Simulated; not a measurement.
# Charge state +1 of Cr_Si in SiC (P6_3mc), part 2 of 2

One charge state (+1) of a substitutional impurity in SiC (P6_3mc), run in a cell of 108 host atoms with 1 Si taken out and 1 Cr put in.

Plane-wave PAW DFT, r2SCAN; relaxation and single points of a defect supercell at fixed charge in a uniform background.

So far: The starting structure; Relaxation, r2SCAN.

## Step 3: Single point on the relaxed structure

Level of this step: plane-wave PAW DFT, r2SCAN; single point of a charged defect supercell on the structure relaxed with r2SCAN; PAW set soft_1.

The relaxed structure is kept and the sampling changed to a 2×2×2 shifted mesh. This run also reports how far each state near the gap is spread, and the spin density at the nuclei.

The sampling is now a 2×2×2 shifted mesh.

The input, qp1_M1.point/input.yaml:

```yaml
crystal:
  checkpoint: "../qp1_M1.relax.run"
  host: checkpoint
total_charge: 1
basis:
  ecutwfc: 500
  xc_grid: 2
hamiltonian:
  xc: r2scan
  pseudopotentials: { kind: paw, paw: { folder: soft_1 } }
kpoints:
  mp_grid: { grid: [2, 2, 2], shift: [0.5, 0.5, 0.5] }
magnetization:
  spin_polarized: true
  initial_magnetization: 1
  spin_locking: { lock_magnetization: hard }
scf:
  occupations: { method: fermi_dirac, width: 0.01 }
  max_iter: 60
output:
  forces: true
  eigenvalues: true
  charged_corrections:
    epsilon: [7.09, 7.09, 7.35]
    static_epsilon: [10.43, 10.43, 10.95]
    defect_position: [0.666667, 0.666667, 0.499722]
  eigenstates: { localisation: true }
  populations: true
  efg: {}
checkpoint:
  read: "../qp1_M1.relax.run"
  write: "../qp1_M1.point.run"
  compress: false
  write_wavefunctions: false
  write_every: 100000
```

Launch:

```console
$ dft run input.yaml --threads 4 --pin off --max-ram 15073MiB --backend cpu --events-out ev --progress --plain --runs-dir out
```

Numbers of over 12 decimals in the logs are rounded to 6 here.

The log of the run:

```text
[...]
crystal.checkpoint: the structure is that of <dir>, a `relax` run, at its step 7: its result, under r2scan at a charge of 1 e; 108 atoms read, 0 with a starting moment; crystal.structure_sha256 for this input is
[...]
Crystal: 108 atoms, lattice volume = 1116.095 Å³
Basis set: ecut = 500 eV, 28399 PW (Γ), exchange–correlation on 144×144×240 points (8 copies of the dense FFT grid, shifted against one another)
Bands: 329, of which v1, the nominal top of the filled ones, is band 221 counted from 1 (220 counted from 0)
Symmetry: 1 space group operations
[...]
k-points: 4 of 8 (time reversal used)
[...]
Stability of the state it starts from, as read at its close in the collinear treatment: not read, because the mixer in use, unlike msr1, does not test its closes by its own steps (another_mixer); its run was given moments
Starting moments: Σ|m| = 1 μB on 108 of 108 sites; this step starts from the density that it was given
[...]
SCF iter  11: F=-50882.791396 eV  HF=-50882.791396 eV  |F-HF|=5.49e-8  |Δ(HF+E_count)|=   5.58e-8  Δρ=1.91e-6 (↑1.91e-6 ↓1.07e-6)  dr2=3.92e-8  dr2_τ=4.35e-10  dr2_m=3.42e-9  M=1.000 μB ∫|m|=1.661 μB  ethr=1.31e-11  ⟨swp⟩=3.2  Hψ=6192  notcnv=0
SCF 1 converged in 11 iterations: F = -50882.791396 eV  dr2 = 3.92e-8
[...]
this state was not tested for a lower state beside it, because the mixer in use, unlike msr1, does not test its closes by its own steps (another_mixer; see scf.mixing.algorithm and scf.lower_state_search)
SCF converged after 11 iterations
Magnetization: 1.0000 μB (221.0000 up, 220.0000 down)
Absolute magnetization: 1.6635 μB (∫|ρ↑−ρ↓|, with the PAW one-centre terms)
[...]
Per-site moments (μB) at R_I (Å): [(-1.5274408145612747e-6, 0.775260), (-1.7223079444925818e-5, 0.775220), (0.000206176, 0.775008), [... 105 left out ...]
Free energy (F): -50882.791396 eV
[...]
Internal energy: -50882.791396 eV  (E = F + TS)
E sigma→0 (E₀):  -50882.791396 eV
Entropy (-TS):   -0.000000 eV (-0.000 meV/atom)
Fermi energy:    9.616670 (↑ 9.616606, ↓ 10.072353) eV
[...]
--- Forces (eV/Å), atoms counted from 1 ---
  atom   1  Si     0.04250545    -0.02259046     0.03744881
  atom   2  Si    -0.04435096     0.02684773     0.03855166
  [... 2 atoms left out ...]
  atom   5  Si    -0.07666146    -0.12238256     0.00404682
  [... 23 atoms left out ...]
  atom  29  Si     0.11344047    -0.02866869    -0.00089269
  [... 20 atoms left out ...]
  atom  50  Si    -0.05432485     0.05231158     0.04359855
  [... 2 atoms left out ...]
  atom  53  Si     0.05453227     0.12051987     0.00309792
  [... 5 atoms left out ...]
  atom  59  C     -0.31683254    -0.11978948    -0.14366348
  [... 11 atoms left out ...]
  atom  71  C     -0.07775316     0.04529374    -0.03878162
  [... 17 atoms left out ...]
  atom  89  Si     0.08152844    -0.08627711    -0.01014085
  [... 11 atoms left out ...]
  atom 101  Cr     0.20223006    -0.13633685     0.13685931
  [... 2 atoms left out ...]
  atom 104  C      0.07127068    -0.05561925    -0.06360423
  [... 2 atoms left out ...]
  atom 107  C     -0.03856461     0.35250664    -0.12235232
  [... 1 atom left out ...]
  max |Σ_I F_I| component: 7.88e-2 eV/Å
--- PAW observables at the nuclei: V_zz in 10²¹ V/m², potentials from the cell's mean, atoms counted from 1 ---
  [... 8 lines on atoms farther from the defect left out ...]
  atom   5  Si V_zz =    +2.265584   η = 0.2523   by run symmetry: allowed
            electrostatic potential = -1361.129701 V   contact ρ = 12851.021908 e/Å³   contact ρ_s (e/Å³): all electrons +0.015219, valence +0.015785
  [... 46 lines on atoms farther from the defect left out ...]
  atom  29  Si V_zz =    +1.110233   η = 0.4645   by run symmetry: allowed
[...]
atom  50  Si V_zz =    +1.598135   η = 0.0318   by run symmetry: allowed
[...]
atom  53  Si V_zz =    +2.226019   η = 0.2594   by run symmetry: allowed
[...]
atom  59  C  V_zz =    +0.568540   η = 0.6449   by run symmetry: allowed
[...]
atom  71  C  V_zz =    +0.444487   η = 0.5420   by run symmetry: allowed
[...]
atom  89  Si V_zz =    +1.100405   η = 0.4542   by run symmetry: allowed
[...]
atom 101  Cr V_zz =    +7.429223   η = 0.2759   by run symmetry: allowed
[...]
atom 104  C  V_zz =    +0.543254   η = 0.3812   by run symmetry: allowed
[...]
atom 107  C  V_zz =    +0.574674   η = 0.6148   by run symmetry: allowed
[...]
F Makov-Payne    = n/a  (the rows are of the electrons' constant alone; dft place-levels tells what screens the charge)
[...]
--- Band table (eV; the first three rows and the last of 8) ---
[...]
[... further k-points left out ...]
--- Löwdin populations: 108 sites ---
  site symbol       q [e]    m [muB]
     0     Si      2.9256     0.0000
     1     Si      2.9261     0.0002
  [... 2 atoms left out ...]
     4     Si      2.9480    -0.0011
  [... 23 atoms left out ...]
    28     Si      2.9503     0.0148
  [... 20 atoms left out ...]
    49     Si      2.9353     0.0115
  [... 2 atoms left out ...]
    52     Si      2.9481    -0.0011
  [... 5 atoms left out ...]
    58      C      4.8694    -0.0632
  [... 11 atoms left out ...]
    70      C      4.8704    -0.0624
  [... 17 atoms left out ...]
    88     Si      2.9503     0.0147
  [... 11 atoms left out ...]
   100     Cr     13.0194     1.2183
  [... 2 atoms left out ...]
   103      C      4.8715    -0.0582
  [... 2 atoms left out ...]
   106      C      4.8686    -0.0635
  [... 1 atom left out ...]
  spilling = 0.009838 (of n_electrons = 441.000000)
```

Run time: 7.8 min. Hardware: 4 threads of Arm Neoverse V2, shared host; peak memory 9.3 GiB.

Under r2SCAN at a 2×2×2 shifted mesh the largest force component on this structure is 0.35 eV/Å, so it isn't at rest in these settings.

From eigenstates.tsv, first k-point; energies on the run's zero. The participation number counts the atoms that a state is spread over, of 108; bands count from 0.

| spin | band | energy (eV) | occupation | participation | largest share on | share |
| --- | --- | --- | --- | --- | --- | --- |
| down | 214 | 8.740 | 1.00 | 66.7 | C79 | 0.03 |
| down | 215 | 8.800 | 1.00 | 69.2 | C106 | 0.03 |
| down | 216 | 8.926 | 1.00 | 74.0 | C108 | 0.03 |
| down | 217 | 8.982 | 1.00 | 71.5 | C94 | 0.03 |
| down | 218 | 9.059 | 1.00 | 65.1 | C91 | 0.03 |
| down | 219 | 9.182 | 1.00 | 72.3 | C12 | 0.03 |
| down | 220 | 10.902 | 0.00 | 2.1 | Cr101 | 0.69 |
| down | 221 | 11.606 | 0.00 | 5.9 | Cr101 | 0.39 |
| down | 222 | 11.655 | 0.00 | 3.2 | Cr101 | 0.55 |
| down | 223 | 11.737 | 0.00 | 6.7 | Cr101 | 0.37 |
| down | 224 | 11.949 | 0.00 | 3.8 | Cr101 | 0.50 |
| up | 215 | 8.788 | 1.00 | 68.5 | C82 | 0.03 |
| up | 216 | 8.901 | 1.00 | 67.2 | Cr101 | 0.05 |
| up | 217 | 8.948 | 1.00 | 70.6 | Cr101 | 0.04 |
| up | 218 | 9.048 | 1.00 | 65.8 | C31 | 0.03 |
| up | 219 | 9.171 | 1.00 | 70.3 | Cr101 | 0.03 |
| up | 220 | 9.328 | 1.00 | 4.8 | Cr101 | 0.45 |
| up | 221 | 9.940 | 0.00 | 2.8 | Cr101 | 0.59 |
| up | 222 | 11.223 | 0.00 | 5.6 | Cr101 | 0.39 |
| up | 223 | 11.384 | 0.00 | 6.8 | Cr101 | 0.35 |
| up | 224 | 11.654 | 0.00 | 5.1 | Cr101 | 0.42 |
| up | 225 | 12.423 | 0.00 | 97.9 | Cr101 | 0.02 |

Under r2SCAN at the first k-point of a 2×2×2 shifted mesh, the highest filled state is spin up, spread over 5 of 108 atoms, and the lowest empty one, 0.61 eV above it, is spin up, spread over 3 of 108 atoms.

Valence electrons by atom (Löwdin), nearest atoms first, with the excess over far atoms of the same element, which can also hold differences between inequivalent host sites (the log counts sites from 0):

| atom | distance from the centre (Å) | electrons | excess |
| --- | --- | --- | --- |
| Cr101 | 0.02 | 13.019 | - |
| C59 | 1.89 | 4.869 | -0.103 |
| C107 | 1.89 | 4.869 | -0.104 |
| C104 | 1.90 | 4.871 | -0.101 |
| C71 | 1.92 | 4.870 | -0.102 |
| Si89 | 3.08 | 2.950 | 0.016 |
| Si29 | 3.09 | 2.950 | 0.015 |
| Si53 | 3.09 | 2.948 | 0.013 |

The largest moments in the atoms' spheres: Cr101 0.97, C107 -0.04, C59 -0.04, C71 -0.04, C104 -0.04, C11 -0.01 μB.

Contact couplings A = (2/3) μ0 ge μB gN μN ρs / (2S h), for each element's most abundant magnetic isotope:

| atom | isotope | distance from the centre (Å) | contact spin density (e/Å³) | A (MHz) |
| --- | --- | --- | --- | --- |
| Si65 | 29Si | 3.10 | 0.200 | -26.3 |
| Si77 | 29Si | 3.11 | 0.199 | -26.2 |
| Si51 | 29Si | 3.10 | 0.193 | -25.4 |
| Si99 | 29Si | 3.11 | 0.192 | -25.3 |
| Si29 | 29Si | 3.09 | 0.190 | -25.0 |
| Si89 | 29Si | 3.08 | 0.189 | -24.8 |
| C107 | 13C | 1.89 | -0.139 | -23.1 |
| C59 | 13C | 1.89 | -0.138 | -23.0 |
| C104 | 13C | 1.90 | -0.132 | -22.1 |
| C71 | 13C | 1.92 | -0.131 | -21.8 |

From the caveats of place-levels on the r2SCAN run of this state at a 2×2×2 shifted mesh, each cut to its opening words:

- charge +1 (1 μB): flagged: stability check not made

## Step 4: Outcome

```json
{
  "charge": "+1",
  "total moment": "1.00 μB, locked in the input",
  "energy gained in the first finished relaxation of this state as set up": "3.40 eV, from the randomly displaced start",
  "largest displacement from the ideal sites": "0.04 Å",
  "neighbours of Cr101": "C 1.89, C 1.90, C 1.90, C 1.91, Si 3.09, Si 3.09, Si 3.09, Si 3.09, Si 3.09, Si 3.09, Si 3.10, Si 3.10, Si 3.10, Si 3.11 Å",
  "move of Cr101 off its site": "0.02 Å",
  "highest filled state at the first k-point": "spin up, spread over 5 of 108 atoms",
  "lowest empty state at the first k-point": "0.61 eV above it, spin up, spread over 3 of 108 atoms",
  "largest moment in an atom's sphere": "0.97 μB on Cr101"
}
```

**Reading.** At charge +1 the cell relaxes by 3.40 eV from its start (a figure that depends in part on that start) in its first finished relaxation; after the last one (r2SCAN) atoms stand up to 0.04 Å from the ideal sites; at the first k-point the highest filled state is spread over 5 of 108 atoms and the lowest empty one lies 0.61 eV above it. place-levels (r2SCAN) holds charge +1 at 1 μB, and puts (+1/0) at 0.01 eV above the valence top, with a gap of 2.37 eV. The energy fell by 3.397 eV from the randomly displaced start; against the sites as typed, Si62 ends farthest off, by 0.04 Å, once the mean shift is taken out. Against a neutral run at the same places, place-levels reads the difference in charge as narrow (1.29 Å where it is widest against the cell, wide from 1.39 Å); the carrier so read can be that of either run. Keep in mind: r2SCAN makes the gap too small and tends to spread out bound carriers; force components of up to 0.35 eV/Å remain in a run at the final settings.

[Logs are printed without paths, hosts, clocks, repeated set-up lines and the standing remarks that a program may print on its own settings, such as how far it seeks lower states.]

[Hosts, paths, dates, database ids (printed as entryN), source tags and the programs' standing remarks are cut or masked in the printed files.]

[A defect's name tells the site on which it was built; relaxed atoms can leave that site.]

[For some hosts the program warned that the k-mesh of the response run may be too coarse for force constants and the static dielectric constant; such warnings are not shown here.]
